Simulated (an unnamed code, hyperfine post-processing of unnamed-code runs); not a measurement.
# Reading the 23Na spectrum of NaMnCl3

Calculated values: DFT, PBEsol+U, plane-wave PAW, default files (PAW set soft_2), collinear spin, scalar-relativistic (unnamed code), contact and point-dipole shifts scaled to 330 K with Θ = 0 K (a pure Curie law); spin-only moments, above the ordering temperature.

```
Mn Cl Na
1.0
     3.29550    1.90266    6.20900
    -3.29550    1.90266    6.20900
     0.00000   -3.80532    6.20900
Mn Cl Na
2 6 2
Direct
  0.65901 0.65901 0.65901
  0.34099 0.34099 0.34099
  0.28459 0.93466 0.54801
  0.93466 0.54801 0.28459
  0.54801 0.28459 0.93466
  0.71541 0.06534 0.45199
  0.06534 0.45199 0.71541
  0.45199 0.71541 0.06534
  0.85519 0.85519 0.85519
  0.14481 0.14481 0.14481
```

23Na MAS at 11.7 T (131.8 MHz), 30 kHz, 330 K; contact and dipolar shift alone, no orbital or quadrupolar part; lines under 1.5 % of the strongest are left out. Lines of the NMR spectrum (strongest = 100):

```csv
position (ppm),intensity
1565.2,6.5
1792.7,45
2020.3,100
2247.8,47
2475.3,19
2702.9,46
2930.4,19
3158.0,8.4
3385.5,2.0
```

**Question.** Which lines are isotropic ones rather than spinning sidebands, and which Na atoms give them?

Sidebands are spaced by 228 ppm (the spinning rate over the resonance of 131.8 MHz). An isotropic line need not be the tallest: it is the area-weighted centre of its own family of sidebands, and the one that stays put when the rate is changed. Isotropic shifts: 2248 ppm for atom 9 and the 1 atom equivalent to it (10 Mn through links of 84° (3), 122 to 127° (6) and 140° (3)), reduced anisotropy 910 ppm.

The run (unnamed code, SCF and fields at the nuclei, PBEsol+U, spin-polarised, NaMnCl3, 10 atoms, k-mesh 5×5×5, cutoff 420 eV) took 16 s on 4 threads of Arm Neoverse V1, shared host.

[Logs are printed without paths, hosts, clocks, repeated set-up lines and the standing remarks that a program may print on its own settings, such as how far it seeks lower states.]

[Hosts, paths, dates, database ids (printed as entryN), source tags and the programs' standing remarks are cut or masked in the printed files.]
